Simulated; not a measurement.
# SiC (P6_3mc): Sb_Si, q = −1

How does the lattice of SiC (P6_3mc) respond to Sb_Si at charge −1, and which states lie at the filling edge? The model is a cell of 108 host atoms with 1 Si taken out and 1 Sb put in.

Program: an electronic-structure code. Level of theory: plane-wave PAW DFT, r2SCAN; relaxation and single points of a defect supercell at fixed charge in a uniform background. Results are calculated unless marked as measured.

## 1. Starting point

The cell holds 108 atoms: 53 Si, 54 C and 1 Sb. Cell: a = 9.236 Å, b = 9.236 Å, c = 15.108 Å, α = 90.0°, β = 90.0°, γ = 120.0°. It derives from SiC (space group P6_3mc). Nearest the centre at fractional (0.667, 0.667, 0.500): Sb101 at 0.00 Å, C71 at 1.89 Å, C107 at 1.89 Å, C59 at 1.89 Å, C104 at 1.89 Å, Si77 at 3.08 Å, Si53 at 3.08 Å, Si5 at 3.08 Å. The cell carries charge −1.

Screening for the image-charge correction: ε∞ = (7.09, 7.09, 7.35), ε0 = (10.43, 10.43, 10.95), computed on the host (DFPT, PBEsol, on the r2SCAN cell), and a cell off the functional's own equilibrium shifts the ionic part.

The cell's shortest repeat is 9.2 Å.

## 2. Relaxation, r2SCAN

Each atom starts 0.05 Å or so off its site in a random direction: a symmetric start keeps its symmetry, and would miss off-centre moves and Jahn–Teller distortions. Forces are taken at one point at (¼, ¼, ¼). The cell holds 1 electron more than the neutral one, with a uniform background that keeps it neutral on the whole.

Contents of qm1.relax/input.yaml:

```yaml
crystal:
  lattice:
    - [3.07866498, 0.0, 0.0]
    - [-1.53933249, 2.66620208, 0.0]
    - [0.0, 0.0, 15.1078644]
  atoms:
    - { symbol: Si, position: [0.33333333, 0.66666667, 0.8329854] }
    - { symbol: Si, position: [0.66666667, 0.33333333, 0.3329854] }
    - { symbol: Si, position: [0.66666667, 0.33333333, 0.66650102] }
    - { symbol: Si, position: [0.33333333, 0.66666667, 0.16650102] }
    - { symbol: Si, position: [0.0, 0.0, 0.49972248] }
    - { symbol: Si, position: [0.0, 0.0, 0.99972248] }
    - { symbol: C, position: [0.0, 0.0, 0.87436694] }
    - { symbol: C, position: [0.0, 0.0, 0.37436694] }
    - { symbol: C, position: [0.33333333, 0.66666667, 0.70799668] }
    - { symbol: C, position: [0.66666667, 0.33333333, 0.20799668] }
    - { symbol: C, position: [0.66666667, 0.33333333, 0.54152848] }
    - { symbol: C, position: [0.33333333, 0.66666667, 0.04152848] }
  supercell: [3, 3, 1]
  defects: [{ substitution: { at: 100, symbol: Sb } }]
total_charge: -1
basis:
  ecutwfc: 500
  xc_grid: 2
hamiltonian:
  xc: r2scan
  pseudopotentials: { kind: paw, paw: { folder: soft_1 } }
kpoints:
  mp_grid: { grid: [1, 1, 1], shift: [0.25, 0.25, 0.25] }
scf:
  occupations: { method: fixed }
  max_iter: 60
output:
  forces: true
  charged_corrections:
    epsilon: [7.09, 7.09, 7.35]
    static_epsilon: [10.43, 10.43, 10.95]
relax:
  f_tol: 0.02
  max_steps: 80
  random_displacement: { amplitude: 0.05, seed: 2390 }
checkpoint:
  write: "../qm1.relax.run"
  compress: false
  write_wavefunctions: true
  write_every: 100000
```

Started as:

```
> dft run input.yaml --threads 4 --pin off --max-ram 15073MiB --backend cpu --events-out ev --progress --plain --runs-dir out
```

Numbers of over 12 decimals in the logs are rounded to 6 here.

Output:

```text
[... repeated set-up lines and file paths are left out, and long positions are rounded to six places ...]
Engine: dft, aarch64-unknown-linux-gnu
Pseudopotentials: kind: paw
Pseudopotential: Si, paw, valence charge 4, recommended cutoff 500 eV (meta_gga), soft_1/Si.paw
Pseudopotential: C, paw, valence charge 4, recommended cutoff 500 eV (meta_gga), soft_1/C.paw
Pseudopotential: Sb, paw, valence charge 15, recommended cutoff 500 eV (meta_gga), soft_1/Sb.paw
Functional definition: r2SCAN
  parameter k0 = 0.174
  parameter k1 = 0.065
  parameter a1 = 4.9479
  exchange = r2scan_x(k0 = k0, k1 = k1, a1 = a1)
  correlation = r2scan_c
Crystal: 108 atoms, lattice volume = 1116.095 Å³
Basis set: ecut = 500 eV, 28399 PW (Γ), exchange–correlation on 144×144×240 points (8 copies of the dense FFT grid, shifted against one another)
Bands: 330, of which v1, the nominal top of the filled ones, is band 222 counted from 1 (221 counted from 0)
Symmetry: 1 space group operations
k-points: 1
Non-local potential: Si, projectors of the file, l = 0: 2, l = 1: 2, l = 2: 1
Non-local potential: C, projectors of the file, l = 0: 2, l = 1: 2, l = 2: 1
Non-local potential: Sb, projectors of the file, l = 0: 2, l = 1: 2, l = 2: 2, l = 3: 1
PAW form: soft (Blöchl's): semilocal exchange-correlation on the pseudo side does not see the compensation charge
PAW frozen core: Si, regenerated for the run's functional (the file was generated under x = pbe(κ = 0.804, μ = 0.219515), c = pbe(β = 0.066725))
PAW frozen core: C, regenerated for the run's functional (the file was generated under x = pbe(κ = 0.804, μ = 0.219515), c = pbe(β = 0.066725))
PAW frozen core: Sb, regenerated for the run's functional (the file was generated under x = pbe(κ = 0.804, μ = 0.219515), c = pbe(β = 0.066725))
PAW one-centre angular grid: Si, 302 points (default); XC on 160 Gauss nodes
PAW one-centre angular grid: C, 302 points (default); XC on 219 of its mesh's 2255 points in the sphere
PAW one-centre angular grid: Sb, 590 points (default); XC on 160 Gauss nodes
Initial density: superposition of atomic densities (chi_scale 0.1, normalization cell, long waves kept (reshape's long-wave potential 0.04 eV rms))
Initial wavefunctions: pseudopotential atomic-orbital guess
Functional: x = r2scan, c = r2scan; τ floored in thin density (d = 2e-4 eV/Å³)
SCF iter   1: F=—  HF=-54030.993274 eV  |F-HF|=—  |Δ(HF+E_count)|=         —  Δρ=1.32e-1  dr2=2.38e2  dr2_τ=2.77e1  ethr=3.10e-3  ⟨swp⟩=5.0  Hψ=1126  notcnv=0  defer=104
preconditioner: auto → Resta (q_TF=auto, 2.340 Å⁻¹)  ε∞=3.9  [insulator: Δε(μ)=0.043 eV  Ē_g=13.693 eV  n_scr=244 (ndim 8)  ℏωp=23.2 eV  f_vac=0.000  ε∞_Penn≈3.9]
SCF iter   2: F=—  HF=-53971.859737 eV  |F-HF|=—  |Δ(HF+E_count)|=    5.91e1  Δρ=4.87e-2  dr2=2.50e1  dr2_τ=2.68e0  ethr=3.10e-3  ⟨swp⟩=3.0  Hψ=683  notcnv=0  defer=104
SCF iter   3: F=—  HF=-53973.118687 eV  |F-HF|=—  |Δ(HF+E_count)|=    1.26e0  Δρ=1.85e-2  dr2=3.00e0  dr2_τ=8.38e-2  ethr=3.10e-3  ⟨swp⟩=2.0  Hψ=506  notcnv=0  defer=104
SCF iter   4: F=—  HF=-53973.990723 eV  |F-HF|=—  |Δ(HF+E_count)|=   8.72e-1  Δρ=4.43e-3  dr2=3.07e0  dr2_τ=1.40e-2  ethr=6.75e-4  ⟨swp⟩=4.0  Hψ=687  notcnv=0  defer=105
SCF iter   5: F=—  HF=-53973.603146 eV  |F-HF|=—  |Δ(HF+E_count)|=   3.88e-1  Δρ=1.66e-3  dr2=2.31e-1  dr2_τ=1.19e-3  ethr=6.75e-4  ⟨swp⟩=3.0  Hψ=306  notcnv=0  defer=105
SCF iter   6: F=—  HF=-53973.596608 eV  |F-HF|=—  |Δ(HF+E_count)|=   6.54e-3  Δρ=9.40e-4  dr2=1.68e-1  dr2_τ=3.57e-4  ethr=5.20e-5  ⟨swp⟩=3.0  Hψ=381  notcnv=0  defer=105
SCF iter   7: F=—  HF=-53973.586906 eV  |F-HF|=—  |Δ(HF+E_count)|=   9.70e-3  Δρ=3.52e-4  dr2=1.73e-2  dr2_τ=5.53e-5  ethr=3.78e-5  ⟨swp⟩=2.0  Hψ=227  notcnv=0  defer=105
SCF iter   8: F=—  HF=-53973.585670 eV  |F-HF|=—  |Δ(HF+E_count)|=   1.24e-3  Δρ=1.07e-4  dr2=1.28e-4  dr2_τ=7.27e-6  ethr=3.90e-6  ⟨swp⟩=3.0  Hψ=354  notcnv=0  defer=106
SCF iter   9: F=—  HF=-53973.585224 eV  |F-HF|=—  |Δ(HF+E_count)|=   4.46e-4  Δρ=3.87e-5  dr2=6.69e-5  dr2_τ=9.21e-7  ethr=2.89e-8  ⟨swp⟩=2.0  Hψ=547  notcnv=0  defer=106
SCF iter  10: F=-53973.585214 eV  HF=-53973.585221 eV  |F-HF|=7.14e-6  |Δ(HF+E_count)|=   3.07e-6  Δρ=1.04e-5  dr2=7.88e-6  dr2_τ=1.09e-7  ethr=2.25e-9  ⟨swp⟩=3.0  Hψ=1000  notcnv=0
SCF 1 converged in 10 iterations: F = -53973.585214 eV  dr2 = 7.88e-6
  greatest PAW one-centre occupation: 0.996 electrons in one spin orbital (limit 2), on the Sb atom at site 100 (counted from 0), in its partial waves of l = 2
relax step   1: F+E_penalty+E_count = -53973.58521364 eV  Δ(F+E_penalty+E_count) = +0.000e0 eV  max|allowed force component| = 6.132e0 eV/Å  Δτ_max = 0.0000 Å  (10 SCF iters, dr2 threshold 1.00e-5 eV, accepted)
[... the SCF cycles and remarks between the steps are left out from here to the last step ...]
relax step   2: F+E_penalty+E_count = -53977.98074581 eV  Δ(F+E_penalty+E_count) = -4.396e0 eV  max|allowed force component| = 1.233e0 eV/Å  Δτ_max = 0.1798 Å  (7 SCF iters, dr2 threshold 1.00e-4 eV, accepted)
relax step   3: F+E_penalty+E_count = -53978.92574665 eV  Δ(F+E_penalty+E_count) = -9.450e-1 eV  max|allowed force component| = 1.670e-1 eV/Å  Δτ_max = 0.0479 Å  (6 SCF iters, dr2 threshold 9.50e-5 eV, accepted)
relax step   4: F+E_penalty+E_count = -53978.93464729 eV  Δ(F+E_penalty+E_count) = -8.901e-3 eV  max|allowed force component| = 1.348e-1 eV/Å  Δτ_max = 0.0149 Å  (7 SCF iters, dr2 threshold 1.74e-6 eV, accepted)
relax step   5: F+E_penalty+E_count = -53978.94421566 eV  Δ(F+E_penalty+E_count) = -9.568e-3 eV  max|allowed force component| = 3.246e-2 eV/Å  Δτ_max = 0.0103 Å  (6 SCF iters, dr2 threshold 1.14e-6 eV, accepted)
SCF iter   1: F=—  HF=-53978.945815 eV  |F-HF|=—  |Δ(HF+E_count)|=         —  Δρ=3.35e-4  dr2=1.28e-3  dr2_τ=1.27e-3  ethr=3.24e-6  ⟨swp⟩=5.0  Hψ=628  notcnv=0  defer=106
SCF iter   2: F=—  HF=-53978.945739 eV  |F-HF|=—  |Δ(HF+E_count)|=   7.59e-5  Δρ=1.91e-4  dr2=3.92e-4  dr2_τ=2.61e-6  ethr=2.88e-7  ⟨swp⟩=2.0  Hψ=535  notcnv=0  defer=105
SCF iter   3: F=—  HF=-53978.945726 eV  |F-HF|=—  |Δ(HF+E_count)|=   1.27e-5  Δρ=5.06e-5  dr2=4.03e-4  dr2_τ=1.82e-6  ethr=8.83e-8  ⟨swp⟩=2.0  Hψ=412  notcnv=0  defer=104
SCF iter   4: F=—  HF=-53978.945703 eV  |F-HF|=—  |Δ(HF+E_count)|=   2.33e-5  Δρ=2.28e-5  dr2=4.76e-6  dr2_τ=1.84e-7  ethr=8.83e-8  ⟨swp⟩=2.0  Hψ=275  notcnv=0  defer=104
SCF iter   5: F=—  HF=-53978.945251 eV  |F-HF|=—  |Δ(HF+E_count)|=   4.52e-4  Δρ=7.49e-6  dr2=4.74e-7  dr2_τ=3.88e-8  ethr=1.07e-9  ⟨swp⟩=2.0  Hψ=389  notcnv=0  defer=104
SCF iter   6: F=-53978.945251 eV  HF=-53978.945251 eV  |F-HF|=2.50e-9  |Δ(HF+E_count)|=   2.62e-7  Δρ=1.52e-6  dr2=2.73e-8  dr2_τ=5.46e-9  ethr=2.25e-11  ⟨swp⟩=5.0  Hψ=996  notcnv=0
SCF 6 converged in 6 iterations: F = -53978.945251 eV  dr2 = 2.73e-8
relax step   6: F+E_penalty+E_count = -53978.94525119 eV  Δ(F+E_penalty+E_count) = -1.036e-3 eV  max|allowed force component| = 1.405e-2 eV/Å  Δτ_max = 0.0040 Å  (6 SCF iters, accepted)
NSCF: frozen V_eff on 1 k-points
the band table was solved once a step of the walk had ended and its energy, with any forces and stress, was formed, with the checks that follow a solve (1752 applications of the Hamiltonian). They found nothing against the state; [...]
iter 1 solved again at ethr=6.19e-12 eV; its pass at ethr=3.10e-3 eV (dr2=2.75e-8 eV) is discarded
SCF iter   1: F=—  HF=-53978.945251 eV  |F-HF|=—  |Δ(HF+E_count)|=         —  Δρ=1.52e-6  dr2=2.74e-8  dr2_τ=5.46e-9  ethr=6.19e-12  ⟨swp⟩=1.0  Hψ=917  notcnv=0
SCF iter   2: F=-53978.945251 eV  HF=-53978.945251 eV  |F-HF|=3.57e-9  |Δ(HF+E_count)|=   3.11e-9  Δρ=8.04e-7  dr2=6.33e-9  dr2_τ=2.46e-10  ethr=6.17e-12  ⟨swp⟩=3.0  Hψ=773  notcnv=0
SCF 7 converged in 2 iterations: F = -53978.945251 eV  dr2 = 6.33e-9
NSCF: frozen V_eff on 1 k-points
the band table was solved once a step of the walk had ended and its energy, with any forces and stress, was formed, with the checks that follow a solve (1068 applications of the Hamiltonian). They found nothing against the state; [...]
SCF converged after 2 iterations
Free energy (F): -53978.945251 eV
Harris-Foulkes:  -53978.945251 eV  (|F-HF|=3.57e-9)
Internal energy: -53978.945251 eV  (E = F + TS)
E sigma→0 (E₀):  -53978.945251 eV
Fermi energy:    12.283162 eV
--- Per-component energies (eV) ---
  E_band       = 1247.499412
  E_kinetic    = 7363.345495
  E_local      = -7161.937584  (includes V_loc(G=0)·N_el)
  E_nonlocal   = 2758.151948
  E_hartree    = 2647.804735
  E_xc         = -5530.593697
  E_vxc        = -6427.644048  (∫ρ·V_xc dr)
  E_paw        = -37528.765787  (= ΣΔE_a)
  E_vpaw       = -880.678377  (= ΣTr[D̂ρ^β])
  E_aug_tail   = 0.000836  (compensation charges beyond the density's cutoff)
  E_vtau       = 300.651940  (kinetic-family band-sum trace: ∫τ·v_τ [+ j·A + Jᵃ·Aᵃ] dr)
  E_ewald      = -16522.068511
  E_core_change = -4.882687  (= ΣΔE_core)
  E_smearing   = -0.000000  (= −TS)
  E_closure    = 0.000000  (closes the sum)
  E_deformation_potential = -18.262374  (in the stress; not in F)
  Σ components = -53978.945251   (vs F -53978.945251, Δ=0.00e0)
--- Forces (eV/Å), atoms counted from 1 ---
  atom   1  Si     0.00538433    -0.00360375    -0.00094593
  atom   2  Si    -0.00460871     0.00516327     0.00230356
  [... 2 atoms left out ...]
  atom   5  Si    -0.00603946     0.00621988    -0.00453448
  [... 47 atoms left out ...]
  atom  53  Si    -0.00919072    -0.00061633    -0.00464402
  [... 5 atoms left out ...]
  atom  59  C      0.00456094     0.00631018    -0.00390468
  [... 5 atoms left out ...]
  atom  65  Si    -0.00364559    -0.00363038    -0.00594216
  [... 5 atoms left out ...]
  atom  71  C      0.00705738     0.00267001     0.00132939
  [... 5 atoms left out ...]
  atom  77  Si     0.00061776     0.00272340    -0.00426571
  [... 11 atoms left out ...]
  atom  89  Si     0.00505905    -0.00378587     0.01024116
  [... 11 atoms left out ...]
  atom 101  Sb    -0.01341882     0.00551335    -0.00766646
  [... 2 atoms left out ...]
  atom 104  C      0.00302905    -0.01391883     0.00298484
  [... 2 atoms left out ...]
  atom 107  C      0.00647938     0.00059306    -0.00420769
  [... 1 atom left out ...]
  max |Σ_I F_I| component: 6.38e-2 eV/Å
--- Charged-cell corrections in eV (Makov–Payne, q = -1.000 e, ε = [10.430, 10.430, 10.950]) ---
  F (periodic)     = -53978.945251  (uncorrected; the corrections below are reported, never added to it)
  E_corr1          = +0.166523  (monopole, q²α_M/2ε̄L, of the cell on which ε is isotropic)
  F Makov-Payne    = -53978.778728  (F + E_corr1; no measured alignment; for a localised charge, not one spread in a band: unchecked)
  no potential alignment in this run, which stands beside a crystal: run the host's input off dft write-host-input, and read the two finished runs by dft place-levels (neither reads a slab, a wire or a sheet, whose cell leaves a vacuum)
--- Band table (eV) ---
  k-point 0: bands = ["-20.4230", "-20.4127", "-20.4048", "-20.3284", [... 322 left out ...] "18.2749", "18.2935", "18.3397", "18.3672"]
--- Relaxed structure (6 steps of the walk, 6 accepted, 0 SCFs on fresh bases) ---
  F+E_penalty+E_count = -53978.94525119 eV   max|allowed force component| = 1.405e-2 eV/Å
  atoms:
    - { symbol: Si, position: [0.109780, 0.217536, 0.832829] }
    - { symbol: Si, position: [0.223862, 0.115526, 0.332079] }
    [... 2 atoms left out ...]
    - { symbol: Si, position: [0.004288, 0.006059, 0.499366] }
    [... 47 atoms left out ...]
    - { symbol: Si, position: [0.328091, 0.329959, 0.499584] }
    [... 5 atoms left out ...]
    - { symbol: C, position: [0.544487, 0.424235, 0.546328] }
    [... 5 atoms left out ...]
    - { symbol: Si, position: [0.328842, 0.667238, 0.499729] }
    [... 5 atoms left out ...]
    - { symbol: C, position: [0.545765, 0.786941, 0.545841] }
    [... 5 atoms left out ...]
    - { symbol: Si, position: [0.666927, 0.005435, 0.499676] }
    [... 11 atoms left out ...]
    - { symbol: Si, position: [0.666438, 0.329324, 0.499988] }
    [... 11 atoms left out ...]
    - { symbol: Sb, position: [0.666405, 0.667036, 0.499308] }
    [... 2 atoms left out ...]
    - { symbol: C, position: [0.668844, 0.672804, 0.362779] }
    [... 2 atoms left out ...]
    - { symbol: C, position: [0.908532, 0.788235, 0.545822] }
    [... 1 atom left out ...]
```

Elapsed: 4.4 min, on 4 threads of Arm Neoverse V1, shared host; peak memory 2.9 GiB.

Relaxation path:

```
step  energy less that of the first step (eV)  largest force component (eV/Å)
   1                                   0.0000                          6.1320
   2                                  -4.3955                          1.2332
   3                                  -5.3405                          0.1670
   4                                  -5.3494                          0.1348
   5                                  -5.3590                          0.0325
   6                                  -5.3600                          0.0140
```

The atoms that moved most (Å, from the sites as typed, ahead of the random displacement, the mean shift of all atoms taken out):

```csv
atom,dx,dy,dz,length
C104,-0.010,0.053,-0.176,0.184
C59,-0.010,-0.158,0.072,0.174
C107,0.132,0.088,0.064,0.171
C71,-0.134,0.077,0.065,0.168
Si62,-0.040,0.059,-0.057,0.091
Si98,0.022,0.062,-0.057,0.087
Si51,0.005,-0.042,0.064,0.077
Si99,0.031,-0.001,0.062,0.069
```

The largest force component ends at 0.0140 eV/Å, within the tolerance of 0.02 eV/Å. The energy fell by 5.36 eV, counted from the randomly displaced start.

Neighbours of Sb101 at the end:

```csv
atom,distance (Å)
C71,2.048
C107,2.060
C104,2.063
C59,2.068
Si65,3.119
Si53,3.119
Si89,3.119
Si29,3.121
Si77,3.123
Si50,3.123
Si5,3.126
Si63,3.141
Si98,3.154
Si99,3.155
Si62,3.156
Si51,3.170
```

(Continued in part 2 of 2.)

[Logs are printed without paths, hosts, clocks, repeated set-up lines and the standing remarks that a program may print on its own settings, such as how far it seeks lower states.]

[Hosts, paths, dates, database ids (printed as entryN), source tags and the programs' standing remarks are cut or masked in the printed files.]

[A defect's name tells the site on which it was built; relaxed atoms can leave that site.]

[For some hosts the program warned that the k-mesh of the response run may be too coarse for force constants and the static dielectric constant; such warnings are not shown here.]
